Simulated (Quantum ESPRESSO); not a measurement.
## The (001) face of hcp Sc (6-atom slab): surface electronic structure

How far below the vacuum do the levels of the (001) face of hcp Sc (6-atom slab) lie, and where along the normal do they sit?

Calculated with Quantum ESPRESSO 7.5; DFT, PBEsol, plane waves, ultrasoft GBRV pseudopotentials, scalar-relativistic.

## Step 1: Set-up

Symmetry: P6_3/mmc, No. 194, hexagonal system. The conventional cell has a = 3.309 Å, b = 3.309 Å, c = 5.273 Å, α = 90.00°, β = 90.00°, γ = 120.00°. Nearest to Sc lie 12 Sc at 3.26 to 3.31 Å.

## Step 2: The crystal that the slab is cut from

The crystal itself, as given and without relaxation, is the reference for what the surface changes.

scf.in reads:

```
&control
  calculation = 'scf'
  prefix = 'pes'
  outdir = './tmp'
  pseudo_dir = './pp'
  tprnfor = .true.
  tstress = .true.
/
&system
  ibrav = 0
  nat = 2
  ntyp = 1
  ecutwfc = 40.0
  ecutrho = 200.0
  occupations = 'smearing'
  nbnd = 15
  smearing = 'fd'
  degauss = 0.00367
/
&electrons
  conv_thr = 1.2e-08
  mixing_beta = 0.5
  electron_maxstep = 120
/
ATOMIC_SPECIES
Sc 44.9559 sc_pbesol_v1.uspp.F.UPF
CELL_PARAMETERS angstrom
 3.309000000 0.000000000 0.000000000
 -1.654500000 2.865678061 0.000000000
 0.000000000 0.000000000 5.273300000
ATOMIC_POSITIONS crystal
Sc 0.666666667 0.333333333 0.750000000
Sc 0.333333333 0.666666667 0.250000000
K_POINTS automatic
12 12 4 0 0 0
```

Launch:

```bash
$ OMP_NUM_THREADS=1 mpirun -n 4 pw.x -nk 4 -in scf.in > scf.out
```

What it wrote:

```text
Program PWSCF v.7.5 starts

     This program is part of the open-source Quantum ESPRESSO suite
     for quantum simulation of materials; please cite
         "P. Giannozzi et al., J. Phys.:Condens. Matter 21 395502 (2009);
         "P. Giannozzi et al., J. Phys.:Condens. Matter 29 465901 (2017);
         "P. Giannozzi et al., J. Chem. Phys. 152 154105 (2020);
          URL
     in publications or presentations arising from this work. More details at

     Parallel version (MPI & OpenMP), running on       4 processor cores
     Number of MPI processes:                 4
     Threads/MPI process:                     1

     MPI processes distributed on     1 nodes
     630592 MiB available memory on the printing compute node when the environment starts

     Current dimensions of program PWSCF are:
     Max number of different atomic species (ntypx) = 10
     Max number of k-points (npk) =  40000
     Max angular momentum in pseudopotentials (lmaxx) =  4
     Message from routine setup:
     using ibrav=0 with symmetry is DISCOURAGED, use correct ibrav instead

     K-points division:     npool     =       4
     Subspace diagonalization in iterative solution of the eigenvalue problem:
     a serial algorithm will be used

     G-vector sticks info
     --------------------
     sticks:   dense  smooth     PW     G-vecs:    dense   smooth      PW
     Sum         547     433    139                16107    11561    1997

     Using Slab Decomposition

     bravais-lattice index     =            0
     lattice parameter (alat)  =       6.2531  a.u.
     unit-cell volume          =     337.4452 (a.u.)^3
     number of atoms/cell      =            2
     number of atomic types    =            1
     number of electrons       =        22.00
     number of Kohn-Sham states=           15
     kinetic-energy cutoff     =      40.0000  Ry
     charge density cutoff     =     200.0000  Ry
     scf convergence threshold =      1.2E-08
     mixing beta               =       0.5000
     number of iterations used =            8  plain     mixing
     Exchange-correlation= SLA  PW   PSX  PSC
                           (   1   4  10   8   0   0   0)

     celldm(1)=   6.253104  celldm(2)=   0.000000  celldm(3)=   0.000000
     celldm(4)=   0.000000  celldm(5)=   0.000000  celldm(6)=   0.000000

     crystal axes: (cart. coord. in units of alat)
               a(1) = (   1.000000   0.000000   0.000000 )
               a(2) = (  -0.500000   0.866025   0.000000 )
               a(3) = (   0.000000   0.000000   1.593623 )

     reciprocal axes: (cart. coord. in units 2 pi/alat)
               b(1) = (  1.000000  0.577350 -0.000000 )
               b(2) = (  0.000000  1.154701  0.000000 )
               b(3) = (  0.000000 -0.000000  0.627501 )

     PseudoPot. # 1 for Sc read from file:
     ./pp/sc_pbesol_v1.uspp.F.UPF
     Pseudo is Ultrasoft + core correction, Zval = 11.0
     Generated by new atomic code, or converted to UPF format
     Using radial grid of  849 points,  6 beta functions with:
                l(1) =   0
                l(2) =   0
                l(3) =   1
                l(4) =   1
                l(5) =   2
                l(6) =   2
     Q(r) pseudized with  6 coefficients,  rinner =    1.200   1.200   1.200
                                                       1.200   1.200

     atomic species   valence    mass     pseudopotential
     Sc               11.00    44.95590     Sc( 1.00)

     24 Sym. Ops., with inversion, found (12 have fractional translation)

   Cartesian axes

     site n.     atom                  positions (alat units)
         1        Sc     tau(   1) = (   0.5000000   0.2886751   1.1952176  )
         2        Sc     tau(   2) = (  -0.0000000   0.5773503   0.3984059  )

     number of k points=    57  Fermi-Dirac smearing, width (Ry)=  0.0037
                       cart. coord. in units 2pi/alat
        k(    1) = (   0.0000000   0.0000000   0.0000000), wk =   0.0034722
        k(    2) = (   0.0000000   0.0000000   0.1568752), wk =   0.0069444
        k(    3) = (   0.0000000   0.0000000  -0.3137504), wk =   0.0034722
        k(    4) = (   0.0000000   0.0962250   0.0000000), wk =   0.0208333
        k(    5) = (   0.0000000   0.0962250   0.1568752), wk =   0.0416667
        k(    6) = (   0.0000000   0.0962250  -0.3137504), wk =   0.0208333
        k(    7) = (   0.0000000   0.1924501   0.0000000), wk =   0.0208333
        k(    8) = (   0.0000000   0.1924501   0.1568752), wk =   0.0416667
        k(    9) = (   0.0000000   0.1924501  -0.3137504), wk =   0.0208333
        k(   10) = (   0.0000000   0.2886751   0.0000000), wk =   0.0208333
        k(   11) = (   0.0000000   0.2886751   0.1568752), wk =   0.0416667
        k(   12) = (   0.0000000   0.2886751  -0.3137504), wk =   0.0208333
        k(   13) = (   0.0000000   0.3849002   0.0000000), wk =   0.0208333
        k(   14) = (   0.0000000   0.3849002   0.1568752), wk =   0.0416667
        k(   15) = (   0.0000000   0.3849002  -0.3137504), wk =   0.0208333
        k(   16) = (   0.0000000   0.4811252   0.0000000), wk =   0.0208333
[...]
k(   50) = (   0.2500000   0.4330127   0.1568752), wk =   0.0416667
        k(   51) = (   0.2500000   0.4330127  -0.3137504), wk =   0.0208333
        k(   52) = (   0.2500000   0.5292377   0.0000000), wk =   0.0416667
        k(   53) = (   0.2500000   0.5292377   0.1568752), wk =   0.0833333
        k(   54) = (   0.2500000   0.5292377  -0.3137504), wk =   0.0416667
        k(   55) = (   0.3333333   0.5773503   0.0000000), wk =   0.0069444
        k(   56) = (   0.3333333   0.5773503   0.1568752), wk =   0.0138889
        k(   57) = (   0.3333333   0.5773503  -0.3137504), wk =   0.0069444

     Dense  grid:    16107 G-vectors     FFT dimensions: (  30,  30,  48)

     Smooth grid:    11561 G-vectors     FFT dimensions: (  25,  25,  48)

     Estimated max dynamical RAM per process >      29.28 MB

     Estimated total dynamical RAM >     105.31 MB

     Check: negative core charge=   -0.000005

     Initial potential from superposition of free atoms

     starting charge      21.9955, renormalised to      22.0000
     Starting wfcs are   26 randomized atomic wfcs

     total cpu time spent up to now is        1.0 secs

     per-process dynamical memory:    20.6 Mb

     Self-consistent Calculation

     iteration #  1     ecut=    40.00 Ry     beta= 0.50
     Davidson diagonalization with overlap
     ethr =  1.00E-02,  avg # of iterations =  2.0

     Threshold (ethr) on eigenvalues was too large:
     Diagonalizing with lowered threshold

[...]
-40.2545 -40.2545 -18.9790 -18.9790 -18.8270 -18.8270 -18.8270 -18.8270
     5.3408   5.3408   9.8532   9.8533  10.5006  10.5006  10.5006

          k = 0.0000 0.0962 0.0000 (  1431 PWs)   bands (ev):

   -40.2824 -40.2219 -19.1678 -18.8736 -18.8617 -18.8170 -18.8008 -18.7782
     4.0109   7.4312   9.2801  10.2857  10.6675  10.8401  10.9025

          k = 0.0000 0.0962 0.1569 (  1451 PWs)   bands (ev):

   -40.2736 -40.2309 -19.1143 -18.8638 -18.8535 -18.8528 -18.8098 -18.8084
     4.4040   6.7985   9.3225  10.2882  10.4405  10.5410  10.7319

          k = 0.0000 0.0962-0.3138 (  1456 PWs)   bands (ev):

   -40.2523 -40.2523 -18.9831 -18.9831 -18.8384 -18.8384 -18.8313 -18.8313
     5.4735   5.4735   9.7907   9.7907  10.4363  10.4367  10.5844

          k = 0.0000 0.1925 0.0000 (  1439 PWs)   bands (ev):

   -40.2735 -40.2185 -19.1431 -18.9227 -18.8775 -18.8672 -18.8082 -18.7893
     4.4505   7.7801   9.0132   9.8649  10.6110  10.9513  10.9872

          k = 0.0000 0.1925 0.1569 (  1444 PWs)   bands (ev):

   -40.2655 -40.2266 -19.1015 -18.9110 -18.8981 -18.8673 -18.8184 -18.8140
     4.8251   7.1422   9.0997   9.9422  10.3783  10.6045  10.7469

          k = 0.0000 0.1925-0.3138 (  1448 PWs)   bands (ev):

   -40.2461 -40.2461 -19.0012 -19.0012 -18.8622 -18.8622 -18.8429 -18.8429
     5.8489   5.8489   9.6243   9.6243  10.2749  10.2750  10.8111

          k = 0.0000 0.2887 0.0000 (  1439 PWs)   bands (ev):

   -40.2607 -40.2143 -19.1059 -18.9906 -18.9337 -18.8981 -18.8190 -18.8078
     5.1336   8.1908   8.7235   9.4252  10.3869  10.6660  10.7802

          k = 0.0000 0.2887 0.1569 (  1437 PWs)   bands (ev):

   -40.2539 -40.2212 -19.0923 -18.9766 -18.9463 -18.8866 -18.8306 -18.8237
     5.4707   7.5734   8.8847   9.5346  10.2170  10.4881  10.8407

          k = 0.0000 0.2887-0.3138 (  1444 PWs)   bands (ev):

   -40.2376 -40.2376 -19.0421 -19.0421 -18.8779 -18.8779 -18.8587 -18.8587
     6.3928   6.3928   9.3960   9.3960  10.1216  10.1216  11.0921

          k = 0.0000 0.3849 0.0000 (  1445 PWs)   bands (ev):

   -40.2470 -40.2112 -19.0623 -19.0591 -18.9981 -18.9182 -18.8326 -18.8303
     5.9777   8.3603   8.4883   9.0669  10.4078  10.4106  10.5663

          k = 0.0000 0.3849 0.1569 (  1442 PWs)   bands (ev):

   -40.2417 -40.2164 -19.1083 -19.0400 -18.9660 -18.9055 -18.8433 -18.8376
     6.2445   7.8542   8.7402   9.2018  10.1136  10.4337  10.7603

          k = 0.0000 0.3849-0.3138 (  1440 PWs)   bands (ev):

   -40.2291 -40.2291 -19.0949 -19.0949 -18.8810 -18.8810 -18.8745 -18.8745
     6.9638   6.9638   9.1773   9.1773  10.0760  10.0761  11.2844

          k = 0.0000 0.4811 0.0000 (  1441 PWs)   bands (ev):

   -40.2356 -40.2101 -19.1094 -19.0442 -19.0218 -18.9327 -18.8593 -18.8387
     6.8417   8.1913   8.3404   8.7992  10.2340  10.4239  10.6195

          k = 0.0000 0.4811 0.1569 (  1448 PWs)   bands (ev):

[...]
k = 0.0000 0.4811-0.3138 (  1448 PWs)   bands (ev):

[...]
k = 0.0000-0.5774 0.0000 (  1432 PWs)   bands (ev):

[...]
k = 0.0000-0.5774 0.1569 (  1438 PWs)   bands (ev):

[...]
k = 0.0000-0.5774-0.3138 (  1456 PWs)   bands (ev):

[...]
k = 0.0833 0.1443 0.0000 (  1437 PWs)   bands (ev):

[...]
k = 0.0833 0.1443 0.1569 (  1447 PWs)   bands (ev):

[...]
k = 0.0833 0.1443-0.3138 (  1454 PWs)   bands (ev):

[...]
k = 0.0833 0.2406 0.0000 (  1436 PWs)   bands (ev):

[...]
k = 0.0833 0.2406 0.1569 (  1446 PWs)   bands (ev):

[...]
k = 0.0833 0.2406-0.3138 (  1450 PWs)   bands (ev):

[...]
k = 0.0833 0.3368-0.3138 (  1436 PWs)   bands (ev):

[...]
k = 0.0833 0.4330-0.3138 (  1434 PWs)   bands (ev):

[...]
k = 0.0833 0.5292-0.3138 (  1450 PWs)   bands (ev):

[...]
k = 0.1667 0.2887-0.3138 (  1448 PWs)   bands (ev):

[...]
k = 0.1667 0.3849-0.3138 (  1440 PWs)   bands (ev):

[...]
k = 0.1667 0.4811-0.3138 (  1444 PWs)   bands (ev):

[...]
k = 0.1667 0.5774 0.0000 (  1432 PWs)   bands (ev):

[...]
k = 0.1667 0.5774 0.1569 (  1439 PWs)   bands (ev):

[...]
k = 0.1667 0.5774-0.3138 (  1444 PWs)   bands (ev):

[...]
k = 0.2500 0.4330 0.0000 (  1436 PWs)   bands (ev):

[...]
k = 0.2500 0.4330 0.1569 (  1446 PWs)   bands (ev):

   -40.2279 -40.2133 -19.0936 -19.0799 -18.9799 -18.9435 -18.9018 -18.8477
     7.3255   8.2700   8.7494   8.8747   9.8939   9.9591  10.7218

          k = 0.2500 0.4330-0.3138 (  1438 PWs)   bands (ev):

   -40.2206 -40.2206 -19.1073 -19.1073 -18.9622 -18.9622 -18.8532 -18.8532
     7.7965   7.7965   9.0892   9.0892   9.6101   9.6101  11.1766

          k = 0.2500 0.5292 0.0000 (  1427 PWs)   bands (ev):

   -40.2228 -40.2122 -19.0844 -19.0293 -18.9939 -18.9685 -18.9236 -18.9006
     7.8452   8.3990   8.4849   8.5353   9.9573  10.0811  10.8726

          k = 0.2500 0.5292 0.1569 (  1432 PWs)   bands (ev):

   -40.2212 -40.2137 -19.0982 -19.0731 -19.0176 -18.9486 -18.8994 -18.8622
     7.9601   8.3412   8.6271   8.8065   9.7234   9.7951  10.9166

          k = 0.2500 0.5292-0.3138 (  1446 PWs)   bands (ev):

   -40.2174 -40.2174 -19.1101 -19.1101 -18.9888 -18.9888 -18.8502 -18.8502
     8.1926   8.1926   9.0950   9.0950   9.3245   9.3245  11.2711

          k = 0.3333 0.5774 0.0000 (  1422 PWs)   bands (ev):

   -40.2163 -40.2163 -19.0750 -19.0148 -19.0148 -18.9488 -18.9333 -18.9333
     8.3097   8.3097   8.3915   8.5241   9.9501   9.9501  10.9673

          k = 0.3333 0.5774 0.1569 (  1431 PWs)   bands (ev):

   -40.2163 -40.2163 -19.0667 -19.0667 -19.0568 -18.9675 -18.8806 -18.8806
     8.4642   8.4935   8.4935   8.5760   9.6605   9.6605  10.9880

          k = 0.3333 0.5774-0.3138 (  1428 PWs)   bands (ev):

   -40.2163 -40.2163 -19.0983 -19.0983 -19.0123 -19.0123 -18.8481 -18.8481
     8.5850   8.5850   8.8386   8.8386   9.2257   9.2257  11.2901

     the Fermi energy is     8.9704 ev

!    total energy              =    -188.48529295 Ry
     estimated scf accuracy    <          1.5E-09 Ry
     smearing contrib. (-TS)   =      -0.00219538 Ry
     internal energy E=F+TS    =    -188.48309757 Ry

     The total energy is F=E-TS. E is the sum of the following terms:
     one-electron contribution =     -78.24216316 Ry
     hartree contribution      =      42.53069610 Ry
     xc contribution           =     -26.29606740 Ry
     ewald contribution        =    -126.47556312 Ry

     convergence has been achieved in   7 iterations

     Forces acting on atoms (cartesian axes, Ry/au):

     atom    1 type  1   force =     0.00000000    0.00000000    0.00000000
     atom    2 type  1   force =     0.00000000    0.00000000    0.00000000

     Total force =     0.000000     Total SCF correction =     0.000000

     Computing stress (Cartesian axis) and pressure

          total   stress  (Ry/bohr**3)                   (kbar)     P=      -31.04
  -0.00016359  -0.00000000   0.00000000          -24.07       -0.00        0.00
  -0.00000000  -0.00016359   0.00000000           -0.00      -24.07        0.00
   0.00000000   0.00000000  -0.00030577            0.00        0.00      -44.98

     XML data file, charge density, pseudopotentials, collected wavefunctions

     Called by init_run:

     Called by electrons:

     Called by c_bands:

     Called by *egterg:

     Called by h_psi:
                                        0.00s GPU  (     465 calls)

     General routines

     Parallel routines

=------------------------------------------------------------------------------=
   JOB DONE.
=------------------------------------------------------------------------------=
```

Wall time 4.3 s (4 MPI ranks of Intel Xeon Platinum 8375C at 2.90GHz (Ice Lake), shared host); 16 s of CPU time.

This step gave:

```
free energy  : -2564.4731 eV
Fermi energy : 8.970 eV
pressure     : -3.104 GPa
```

At this lattice the functional leaves a pressure of -3.1 GPa, which narrows the bands against the functional's own equilibrium.

The run ends at a pressure of -3.10 GPa.

(Continued in part 2 of 6.)

[Logs are printed without paths, hosts, clocks, repeated set-up lines and the standing remarks that a program may print on its own settings, such as how far it seeks lower states.]

[Hosts, paths, dates, database ids (printed as entryN), source tags and the programs' standing remarks are cut or masked in the printed files.]

[Maps of the electrostatic potential energy from the unnamed code leave out the sawtooth potential of an applied field or a dipole correction, so their vacuum need not be flat; work functions include it.]
